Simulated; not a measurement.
Consider Eu2ZnSb2, space group P-6m2.

```
Eu Zn Sb
1.0
     4.67518    0.00000    0.00000
    -4.67518    8.09765    0.00000
     0.00000    0.00000    8.13356
Eu Zn Sb
4 2 4
Direct
  0.66667 0.16667 0.22640
  0.66667 0.66667 0.22640
  0.66667 0.16667 0.77360
  0.66667 0.66667 0.77360
  0.00000 0.00000 0.50000
  0.00000 0.50000 0.50000
  0.00000 0.00000 0.00000
  0.00000 0.50000 0.00000
  0.33333 0.33333 0.50000
  0.33333 0.83333 0.50000
```

Computed with an electronic-structure code: PBEsol with U = 6 eV on Eu f; plane-wave spin-polarised DFT, collinear, default PAW files, self-consistent single point. Settings: cutoff 420 eV, 10×5×6 k-mesh, Fermi-Dirac occupations, smearing width 0.1 eV, search for lower states off, initial order antiferro q=(0,1/2,0) +-+-, supercell matrix ([1, 0, 0], [0, 2, 0], [0, 0, 1]), start orbitals atoms, PAW set soft 2, starting moments 7 -7 7 -7 0 0 0 0 0 0 μB. Functional: PBEsol with U = 6 eV on Eu f. The cell is a computed entry of a database, at its computed volume; whether it is the phase that this substance takes at low temperature was not checked, so the results belong to this structure alone. The program's own search for lower states was off in the run that this rests on. The 4f shell is half filled, so it carries no orbital moment to first order.

Q: What does the calculation give for the site moment?

By Hund's rule a half-filled 4f shell holds seven parallel spins, so Eu carries about 7 μB. Opposed moments of equal size cancel, so the cell has no net moment. Symmetry leaves 4 kinds of site among the 10 atoms, and equivalent atoms carry values of equal size. Of the site moment by atom, the largest in size is 6.94 μB, on Eu1.

Site moment by atom:

```
atom  site moment (μB)
 Eu1              6.94
 Eu2             -6.94
 Eu3              6.94
 Eu4             -6.94
 Zn5              0.00
 Zn6              0.00
 Sb7             -0.02
 Sb8              0.02
 Sb9              0.00
Sb10              0.00
```

Run time: 2.8 min on 4 threads of Arm Neoverse V1, shared host (SCF, PBEsol+U, spin-polarised, Eu2ZnSb2, 10 atoms, k-mesh 10×5×6, cutoff 420 eV).

[Logs and program files are shortened in this print: banners, set-up blocks, solver, clock and traceback lines can be left out without a mark of their own.]

[Logs are printed without paths, hosts, clocks, repeated set-up lines and the standing remarks that a program may print on its own settings, such as how far it seeks lower states.]

[Hosts, paths, dates, database ids (printed as entryN), source tags and the programs' standing remarks are cut or masked in the printed files.]

[Where a cell is said to come from a database of computed structures, the database is the Materials Project.]
